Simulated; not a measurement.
MgTe (P6_3mc): refractive index against wavelength

The refractive index of MgTe (P6_3mc) along x below the direct gap (2.56 eV on the mesh) is read from one computed spectrum, n = √(Re ε). x, y and z are the Cartesian axes of the input cell.

It takes space group P6_3mc (No. 186, hexagonal). Conventional cell: a = 4.520 Å, b = 4.520 Å, c = 7.330 Å, α = 90.00°, β = 90.00°, γ = 120.00°. Te on site b has 4 Mg at 2.74 to 2.82 Å as nearest neighbours. Around Mg on site b lie 4 Te at 2.74 to 2.82 Å.

Method: PBE, independent particles, k-mesh 9×9×5 with interpolation inside its cells, Gaussian parameter 0.1 eV.

Launch of the response step: `dft run input.yaml --threads 4 --pin off --max-ram 8192MiB --backend cpu --events-out ev --progress --plain --runs-dir out`. The run took 92 s, on 4 threads of AMD EPYC 7R43 64-Core Processor (Zen 3) (shared host).

```
wavelength (nm)  photon energy E (eV)       n
           3000                 0.413  2.4621
           2000                 0.620  2.4708
           1550                 0.800  2.4813
           1310                 0.946  2.4921
           1064                 1.165  2.5123
            850                 1.459       ?
            700                 1.771  2.5988
```

In the single-oscillator model n² − 1 = E₀E_d/(E₀² − E²), so 1/(n² − 1) = E₀/E_d − E²/(E₀E_d) is linear in E².

Working, on the rows shown:

| x = E² (eV²) | y = 1/(n² − 1) |
| --- | --- |
| 0.170801 | 0.197553 |
| 0.384302 | 0.195892 |
| 0.639837 | 0.193917 |
| 0.895757 | 0.191918 |
| 1.35784 | 0.188265 |
| 3.13716 | 0.173799 |

Means: x̄ = 1.0976, ȳ = 0.19022. Σ(x − x̄)(y − ȳ) = -0.04688, Σ(x − x̄)² = 5.846. Slope = -0.04688 / 5.846 = -0.008019; intercept = ȳ − slope · x̄ = 0.19903. Turned back into n, the line misses the rows shown by at most 0.00072.

Problem. Fill in the last column of the withheld row.

Solution. At x = 2.1276 the line gives y = 0.18196, that is 2.5486. The run gave 2.5479, so the interpolation is off by 0.00074, 0.5 % of the range in the table.

Refitted with all rows, the slope is -0.008003 and the intercept 0.19902. These give E₀ = √(intercept/−slope) = 4.99 eV and E_d = E₀/intercept = 25.1 eV; E₀ is 1.9 times the direct gap. The electronic limit at long wavelengths, without lattice vibrations, is n = √(1 + 1/intercept) = 2.454. Excitons are left out and so are local fields; PBE gaps are as a rule too small. Spin-orbit coupling is left out.

[Logs are printed without paths, hosts, clocks, repeated set-up lines and the standing remarks that a program may print on its own settings, such as how far it seeks lower states.]
